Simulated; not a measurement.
# Bands by layer and vacuum level of monolayer Gd2CCl2, part 3 of 5

How far below the vacuum do the levels of monolayer Gd2CCl2 lie, and where along the normal do they sit?

DFT, PBEsol+U, plane-wave PAW, default files, scalar-relativistic (the session's first sound run).

So far: The starting structure; The crystal that the slab is cut from; Relaxing the atoms; Layer-resolved bands, DOS and potential.

## (4) Layer-resolved bands, DOS and potential (continued)

Simulated valence spectra by photon energy, shown to 13 eV, since a deeper line would dwarf them at some energies; the 100 % can be that line's tail at the edge; this run's widths, added to any smearing of the DOS itself: Gaussian 0.6 eV, Lorentzian 0.1 eV plus 0.03 an eV of depth. Table of intensity by binding energy, zero at the Fermi level; values in % of the maximum within 13 eV:

```tsv
binding energy (eV)	21.2 eV	40.8 eV	1486.7 eV	5414.7 eV	9251.7 eV
-1	0.934	0.919	0.157	0.456	0.913
0	20.3	20.1	1.22	4.60	8.31
1	62.1	58.6	3.66	14.6	27.1
2	5.56	4.32	0.606	1.69	3.07
3	39.4	15.7	3.58	8.92	14.4
4	92.3	37.2	8.33	21.9	37.0
5	19.8	10.0	3.37	6.72	10.8
6	3.34	16.0	15.0	15.6	16.6
7	8.69	78.3	77.0	77.5	78.2
8	9.98	19.6	6.22	11.2	18.6
9	0.937	2.44	1.27	2.21	3.85
10	0.358	1.13	0.615	1.45	3.00
11	0.219	0.876	0.423	1.44	3.35
12	-	0.883	0.376	1.76	4.34
```

Maxima picked by a test of local sharpness, so broad peaks and shoulders can be missing; peaks within 0.45 eV of a curve's cut are left out. Valence peaks, by row:

```tsv
photon energy (eV)	binding energy (eV)	height (% of the maximum within 13 eV)	main shell	its share (%)
21.2	7.8	11.51	Gd 5d	68.53
21.2	6.75	10.1	Gd 4f	62.44
21.2	3.75	100	Cl 3p	83.8
21.2	0.7	71.09	C 2p	47.25
40.8	21.55	78.99	Gd 5p	98.33
40.8	19.35	76.29	Gd 5p	97.62
40.8	15.2	15.84	Cl 3s	72.94
40.8	6.75	100	Gd 4f	96.35
40.8	3.8	39.43	Cl 3p	62.75
40.8	0.65	69.43	C 2p	61.68
1487	21.55	16.29	Gd 5p	98.76
1487	19.35	15.77	Gd 5p	97.83
1487	15.2	8.13	Cl 3s	90.58
1487	6.75	100	Gd 4f	99.54
1487	3.8	8.829	Cl 3p	70.16
1487	0.7	4.056	Gd 5d	74.64
5415	21.55	177.6	Gd 5p	99.45
5415	19.35	171.2	Gd 5p	98.96
5415	15.2	52.04	Cl 3s	90.12
5415	6.75	100	Gd 4f	97.93
5415	3.8	23.13	Cl 3p	58.87
5415	0.7	16.34	Gd 5d	84.48
9252	21.55	503.9	Gd 5p	99.57
9252	19.35	485.2	Gd 5p	99.17
9252	15.2	124	Cl 3s	89.49
9252	6.75	100	Gd 4f	95.5
9252	3.8	38.65	Cl 3p	52.11
9252	0.75	30.01	Gd 5d	81.26
```

From the Fermi level. Table of planar mean, electrostatic potential by z:

```tsv
z (Å)	planar mean, electrostatic potential (eV)
0.0	5.56
0.5	5.56
1.0	5.56
1.5	5.56
2.0	5.56
2.5	5.56
3.0	5.56
3.5	5.56
4.0	5.56
4.5	5.56
5.0	5.55
5.5	5.53
6.0	5.36
6.5	4.47
7.0	-0.301
7.5	-5.41
8.0	-4.26
8.5	-4.33
9.0	-9.98
9.5	-10.3
10.0	-5.13
10.5	-4.53
11.0	-3.95
11.5	-7.05
12.0	-11.1
12.5	-8.27
13.0	-3.05
13.5	-5.26
14.0	-4.28
14.5	2.11
15.0	4.96
15.5	5.45
16.0	5.54
16.5	5.56
17.0	5.56
17.5	5.56
18.0	5.56
18.5	5.56
19.0	5.56
19.5	5.56
20.0	5.56
20.5	5.56
21.0	5.56
```

The intensity has structure finer than the step of the table below, so its rows give means over 2 eV, whole bins alone (the curve runs from -23.8 to 1.43 eV). Peaks (eV: height): Cl K-beta -3.8: 99.9; Cl K-beta, E along x -3.5: 94.3; Cl K-beta, E along y -3.5: 94.3; Cl K-beta, E along z -3.9: 134; Cl L2,3 -15.2: 99.3.

Shapes are the site's partial DOS without matrix elements, which overweights lines from ligand s bands. Table of intensity by emission energy less the core level's binding energy, zero at the Fermi level; means over each step; 7 of 9 lines; values in % of the unpolarised maximum:

```tsv
emission energy less the core level's binding energy (eV)	Cl K-beta	Cl K-beta, E along x	Cl K-beta, E along y	Cl K-beta, E along z	Cl L2,3	C K	C K, E along x
-22	0.314	0.291	0.291	0.360	0.668	0.655	0.689
-20	0.437	0.408	0.408	0.496	1.51	0.886	0.930
-18	0.263	0.269	0.269	0.250	1.62	0.224	0.223
-16	0.217	0.214	0.214	0.222	34.1	0.0502	0.0466
-14	0.278	0.276	0.276	0.281	15.7	0.0300	0.0290
-12	0.415	0.415	0.415	0.415	1.03	0.0255	0.0256
-10	0.748	0.748	0.748	0.749	0.376	0.0345	0.0350
-8	1.98	1.97	1.97	1.99	0.392	0.119	0.135
-6	9.47	10.2	10.2	8.11	0.251	0.316	0.319
-4	73.8	72.1	72.1	77.2	0.998	2.36	2.21
-2	15.9	17.2	17.2	13.2	0.149	15.7	17.7
0	4.18	3.90	3.90	4.74	0.233	38.0	35.7
```

Sums over each group's atoms; left-over states aren't shared out by site. Site centres, by row:

```tsv
group	element	shell	occupied states	centre of occupied part (eV)	centre up to the window's top (eV)
layer 1	Cl	3s	1.834	-15.07	-15.07
layer 1	Cl	3p	5.345	-3.868	-3.868
layer 2	Gd	6s	0.4246	-7.637	-7.637
layer 2	Gd	5p	5.732	-20.48	-20.48
layer 2	Gd	5d	1.978	-3.938	-3.946
layer 2	Gd	4f	7.037	-6.725	-6.725
layer 3	C	2s	1.321	-7.932	-7.932
layer 3	C	2p	3.382	-1.555	-1.561
inner group	Gd	6s	0.4246	-7.637	-7.637
inner group	Gd	5p	5.732	-20.48	-20.48
inner group	Gd	5d	1.978	-3.938	-3.946
inner group	Gd	4f	7.037	-6.725	-6.725
other layers	Cl	3s	1.834	-15.07	-15.07
other layers	Cl	3p	5.345	-3.868	-3.868
```

Shapes are the site's partial DOS without matrix elements, which overweights lines from ligand s bands. Emission peaks, by row:

```tsv
line	energy (eV)	height (%)
Cl K-beta	-3.75	100
Cl K-beta	-1.2	10.04
Cl K-beta, E along x	-3.45	94.37
Cl K-beta, E along y	-3.45	94.37
Cl K-beta, E along z	-3.9	133.9
Cl K-beta, E along z	-1.1	13.42
Cl L2,3	-15.2	100
C K	-0.5	100
C K, E along x	-1.05	70.28
C K, E along x	-0.45	92.21
C K, E along y	-1.05	70.28
C K, E along y	-0.45	92.21
C K, E along z	-0.6	126
```

Recipe: projected DOS times atomic cross section and asymmetry factor (unpolarised light, 45° from the beam), occupied states only, Fermi edge at 300 K, a Lorentzian width of 0.1 eV growing by 0.03 eV per eV of binding energy, and a resolution of 0.6 eV. Each atom is damped by exp[−depth/(λ cos θ)], θ = 0° from the normal, λ from the universal curve. Curves are cut 10 eV under the photon energy, above any shell that the free atom's threshold puts out of reach, or at the lower edge of the window: 11.2 eV at 21.2 eV, 23.8 eV at 40.8 eV, 23.8 eV at 1486.7 eV, 23.8 eV at 5414.7 eV and 23.8 eV at 9251.7 eV. A star in tables and legends marks shells that hold the states left over by the projection (0.2 % of the filled ones), a stand-in for orbitals that the files don't project on. Matrix elements of the solid and inelastic losses aren't modelled, nor non-dipole terms, which matter above 3 keV.

How the area divides among the shells (%):

```tsv
shell	21.2 eV	40.8 eV	1486.7 eV	5414.7 eV	9251.7 eV
Cl 3s	0.0	3.0	5.6	8.3	7.9
Cl 3p	51.7	7.8	5.7	2.9	1.7
Gd 5p	0.0	45.9	28.0	70.8	81.1
Gd 5d	28.1	11.5	4.2	4.4	3.1
Gd 4f	2.4	18.3	55.7	12.6	5.0
C 2s	1.2	2.6	0.5	0.4	0.3
C 2p	16.4	10.8	0.1	0.0	0.0
```

Cross sections used, in Mb an electron:

```tsv
shell	21.2 eV	40.8 eV	1486.7 eV	5414.7 eV	9251.7 eV
Cl 3s	-	0.19	0.0012	5.8e-5	1.4e-5
Cl 3p	2.7	0.12	3.8e-4	5.6e-6	8.2e-7
Gd 5p	-	1.1	0.0019	1.5e-4	4.3e-5
Gd 5d	3.8	0.69	7.8e-4	2.5e-5	4.3e-6
Gd 4f	0.093	0.31	0.0028	1.9e-5	1.8e-6
C 2s	0.58	0.56	3.1e-4	6.8e-6	1.3e-6
C 2p	2.7	0.84	9.8e-6	5.9e-8	6.5e-9
```

Regions along c: top from 11.9 to 17.8 Å, middle from 9.4 to 11.9 Å. The top region's edge passes close to a layer, so the weights are only a guide.

States with weight above 0.08 nearest the zero at K of the zone, within the window kept, -8.0 to -0.2 eV (levels that the program groups as degenerate share a row):

```tsv
E (eV)	weight, total	weight, top	weight, middle	spin
-4.33	1.00	0.49	0.03	down
-4.32	1.00	0.48	0.04	down
-4.15	2.00	0.96	0.09	up
-4.09	2.00	0.96	0.09	down
-3.75	2.00	0.95	0.09	up
-3.70	2.00	0.96	0.07	down
-1.23	2.00	0.20	1.59	up
-0.94	2.00	0.19	1.63	down
-0.54	1.00	0.16	0.68	up
-0.41	1.00	0.14	0.71	down
```

States with weight above 0.08 nearest the zero at Γ of the zone, within the window kept, -8.0 to -0.2 eV (levels that the program groups as degenerate share a row):

```tsv
E (eV)	weight, total	weight, top	weight, middle	spin
-3.92	1.00	0.47	0.07	down
-3.75	1.00	0.45	0.10	up
-3.21	2.00	0.90	0.20	up
-3.19	2.00	0.94	0.12	down
-3.09	2.00	0.98	0.03	down
-3.03	2.00	0.96	0.07	up
-1.29	1.00	0.21	0.58	down
-1.21	1.00	0.25	0.50	up
-0.38	2.00	0.20	1.60	down
-0.21	2.00	0.30	1.39	up
```

The largest force component on a free atom is 0.091 eV/Å. The relaxation held a dispersion term that this run leaves out, so the two needn't agree; the term doesn't enter the levels. At the Fermi level the DOS is 0.08 states/eV a cell, a small value.

## (5) With spin–orbit coupling

This step: DFT, PBEsol+U, plane-wave PAW, default files, with spin-orbit coupling.

Spin–orbit coupling splits and shifts levels of heavy atoms, so the bands are solved again with spinors.

input.yaml

```yaml
crystal:
  lattice:
    - [3.6948951391, 0.0, 0.0]
    - [-1.8474475696, 3.1998730548, 0.0]
    - [0.0, 0.0, 21.32448798]
  atoms:
    - { symbol: Cl, position: [0.3333333333, 0.6666666667, 0.6458466268] }
    - { symbol: Gd, position: [0.6666666667, 0.3333333333, 0.5639716612], spin: 7.0, spin_axis: [0, 0, 1] }
    - { symbol: C, position: [0.0, 0.0, 0.5] }
    - { symbol: Gd, position: [0.3333333333, 0.6666666667, 0.4360283388], spin: 7.0, spin_axis: [0, 0, 1] }
    - { symbol: Cl, position: [0.6666666667, 0.3333333333, 0.3541533732] }
magnetization:
  noncollinear: true
  spin_orbit: true
kpoints:
  mp_grid: { grid: [12, 12, 1] }
  band_path:
    path:
      - [0.3333333333333, 0.3333333333333, 0.0]
      - [0.0, 0.0, 0.0]
      - [0.5, 0.0, 0.0]
      - [0.3333333333333, 0.3333333333333, 0.0]
    npoints: 20
scf:
  occupations: { method: fermi_dirac, width: 0.02 }
  n_extra_bands: 16
hamiltonian:
  xc: pbesol
  pseudopotentials: { kind: paw_fr }
  hubbard: [{ species: Gd, l: f, u_eff: 6 }]
output:
  forces: true
  write_potential: true
  volumetric_format: []
  fatbands: true
```

The run is started by

```
$ dft run input.yaml --threads 4 --pin off --max-ram 12288MiB --backend cpu --events-out ev --progress --plain --runs-dir out
```

Numbers of over 12 decimals in the logs are rounded to 6 here.

Log:

```text
[...]
Crystal: 5 atoms, lattice volume = 252.124 Å³
Basis set: ecut = 420 eV, 4955 PW (Γ), exchange–correlation on 50×50×288 points (8 copies of the dense FFT grid, shifted against one another)
Bands: 70, of which v1, the nominal top of the filled ones, is band 54 counted from 1 (53 counted from 0)
Symmetry: 6 space group operations + 6 with time reversal
[...]
k-points: 19 of 144 (time reversal used)
Projection manifold: j_resolved (fully-relativistic pseudo-atomic orbitals)
[...]
Starting moments: Σ|m| = 14 μB on 2 of 5 sites
[...]
SCF iter   1: F=—  HF=-20850.195078 eV  |F-HF|=—  |Δ(HF+E_count)|=         —  Δρ=2.72e-1  dr2=2.33e1  dr2_m=4.29e1  ethr=3.10e-3  |M|=1.40e1 ∫|m|=1.47e1 μB  |m|>n=3.1e-1 m-floor=3.1e-1 τ_xc=7.3e-15 mc-row=3.1e-1 uncertified=22  β_m=1.00  ⟨swp⟩=8.1  Hψ=6961  notcnv=0  defer=53
[...]
spin=Noncollinear: Resta preconditioning applied to the charge; magnetization (m_x, m_y, m_z) channels mix plain (no charge-response kernel on spin).
SCF iter   2: F=—  HF=-20838.482513 eV  |F-HF|=—  |Δ(HF+E_count)|=    1.17e1  Δρ=2.35e-2  dr2=2.03e0  dr2_m=3.19e-1  ethr=3.10e-3  |M|=1.39e1 ∫|m|=1.45e1 μB  |m|>n=2.0e-1 m-floor=2.0e-1 τ_xc=4.3e-4 mc-row=2.0e-1  β_m=1.00  ⟨swp⟩=5.2  Hψ=3843  notcnv=0  defer=199
[...]
SCF iter   4: F=—  HF=-20847.876838 eV  |F-HF|=—  |Δ(HF+E_count)|=    3.61e0  Δρ=3.74e-3  dr2=4.73e-2  dr2_m=4.76e-3  ethr=6.32e-4  |M|=1.39e1 ∫|m|=1.44e1 μB  |m|>n=2.1e-1 m-floor=2.1e-1 τ_xc=5.6e-4 mc-row=2.1e-1 uncertified=244  β_m=0.30  ⟨swp⟩=5.0  Hψ=2971  notcnv=0  defer=201
[...]
spin-set hold released at iteration 4 (site moments contracting): the magnetisation degrees of freedom join the quasi-Newton model from the next iteration; the mixer history was flushed
SCF iter   5: F=—  HF=-20849.567140 eV  |F-HF|=—  |Δ(HF+E_count)|=    1.69e0  Δρ=3.05e-3  dr2=1.12e-2  dr2_m=5.40e-3  ethr=8.77e-5  |M|=1.39e1 ∫|m|=1.44e1 μB  |m|>n=2.0e-1 m-floor=2.0e-1 τ_xc=5.3e-4 mc-row=2.0e-1 uncertified=354  β_m=0.65  ⟨swp⟩=3.8  Hψ=2444  notcnv=0  defer=201
[...]
SCF iter  14: F=-20851.214400 eV  HF=-20851.214400 eV  |F-HF|=5.64e-9  |Δ(HF+E_count)|=   3.31e-7  Δρ=2.04e-6  dr2=1.53e-8  dr2_m=8.67e-10  ethr=8.69e-11  |M|=1.39e1 ∫|m|=1.44e1 μB  |m|>n=0.0e0 m-floor=0.0e0 τ_xc=5.6e-4 mc-row=0.0e0 uncertified=570  ⟨swp⟩=16.2  Hψ=12600  notcnv=0
SCF 1 converged in 14 iterations: F = -20851.214400 eV  dr2 = 1.53e-8
[...]
SCF converged after 14 iterations
Magnetization: |M| = 13.8973 μB,  M = (+0.0000, -0.0000, +13.8973) μB
Absolute magnetization: 14.3541 μB (∫|m|, with the PAW one-centre terms)
  site 0: m = (-0.0000, +0.0000, -0.0228) μB, |m| = 0.0228 μB  (R = 1.14 Å)
  site 1: m = (+0.0000, -0.0000, +6.8844) μB, |m| = 6.8844 μB  (R = 1.04 Å)
  site 2: m = (-0.0000, +0.0000, -0.1679) μB, |m| = 0.1679 μB  (R = 1.04 Å)
  site 3: m = (+0.0000, -0.0000, +6.8844) μB, |m| = 6.8844 μB  (R = 1.04 Å)
  site 4: m = (-0.0000, +0.0000, -0.0228) μB, |m| = 0.0228 μB  (R = 1.14 Å)
Free energy (F): -20851.214400 eV
[...]
Internal energy: -20851.214397 eV  (E = F + TS)
E sigma→0 (E₀):  -20851.214399 eV
Entropy (-TS):   -0.000003 eV (-0.001 meV/atom)
Fermi energy:    0.840028 eV
[...]
--- Hubbard shell moments (per corrected site; Tr N, ν in electrons; μ in μ_B) ---
  shell 0: Tr N=7.0260  μ_S=(-0.0000, +0.0000, +6.9141)  μ_L=(+0.0000, -0.0000, +0.0249)  μ=(-0.0000, +0.0000, +6.9390)  ν=0.2152 along (-0.000, -0.000, +1.000)
  shell 1: Tr N=7.0260  μ_S=(-0.0000, +0.0000, +6.9141)  μ_L=(-0.0000, -0.0000, +0.0249)  μ=(-0.0000, +0.0000, +6.9390)  ν=0.2152 along (-0.000, +0.000, +1.000)
--- Forces (eV/Å), atoms counted from 1 ---
  atom   1  Cl     0.00000000     0.00000000     0.04695238
  atom   2  Gd    -0.00000000    -0.00000000     0.08120542
  atom   3  C     -0.00000000     0.00000000     0.00000000
  atom   4  Gd     0.00000000     0.00000000    -0.08120542
  atom   5  Cl    -0.00000000    -0.00000000    -0.04695238
  max |Σ_I F_I| component: 2.08e-17 eV/Å
--- Band table (eV; the first three rows and the last of 19) ---
  k-point 0: bands = [... 50 lower, 0.4385, 0.4532, 0.6115, 0.6157, 3.1231, 3.2044, 3.3432, 3.8575, ... 12 higher]
  k-point 1: bands = [... 50 lower, 0.3159, 0.4154, 0.4395, 0.5799, 2.9209, 3.3143, 3.4176, 3.5152, ... 12 higher]
  k-point 2: bands = [... 50 lower, 0.0663, 0.0893, 0.4399, 0.5292, 2.4082, 2.9231, 3.6743, 3.7381, ... 12 higher]
  k-point 18: bands = [... 50 lower, -0.2050, -0.0664, 0.3039, 0.4192, 3.6432, 3.9937, 4.0548, 4.1166, ... 12 higher]
Occupation matrices written to <dir>
```

Elapsed: 1.9 min, on 4 threads of Intel Xeon Platinum 8488C (Sapphire Rapids), shared host; peak memory 3.1 GiB.

This step gave:

| Item | Value |
| --- | --- |
| free energy | -20851.2144 eV |
| Fermi energy | 0.8400 eV |
| magnetization | 13.90 μB |
| absolute magnetization | 14.35 μB |
| symmetry operations | 6 |
| gap on the k-mesh | 0.3380 eV |
| gap on the path | 0.338 eV |
| least direct gap on the path | 0.338 eV |
| valence top on path | 0 eV |
| ionisation potential, upper face | 5.716 eV |
| upper vacuum level less the lowest empty level (Kohn–Sham affinity) | 5.378 eV |
| ionisation potential, lower face | 5.716 eV |

The electronic bands at the labelled points (eV, zero at the valence-band maximum; v1 is the highest filled band, c1 the lowest empty one):

```tsv
point	v4	v3	v2	v1	c1	c2	c3	c4
K	-0.87	-0.73	-0.36	-0.24	2.98	3.33	3.39	3.45
halfway	-0.73	-0.69	-0.43	-0.32	1.88	2.19	2.34	2.76
Γ	-0.23	-0.21	-0.05	-0.05	2.46	2.54	2.68	3.19
halfway	-0.78	-0.68	-0.18	-0.14	1.20	1.72	3.36	3.51
M	-0.39	-0.25	-0.01	0.00	0.34	0.91	3.70	3.85
halfway	-0.69	-0.49	-0.36	-0.20	1.46	1.79	4.01	4.04
K	-0.87	-0.73	-0.36	-0.24	2.98	3.33	3.39	3.45
```

The path shows a direct gap of 0.34 eV (valence top at M, conduction bottom at M).

(Continued in part 4 of 5.)

[Logs are printed without paths, hosts, clocks, repeated set-up lines and the standing remarks that a program may print on its own settings, such as how far it seeks lower states.]

[Hosts, paths, dates, database ids (printed as entryN), source tags and the programs' standing remarks are cut or masked in the printed files.]

[Maps of the electrostatic potential energy from the program leave out the sawtooth potential of an applied field or a dipole correction, so their vacuum need not be flat; work functions include it.]
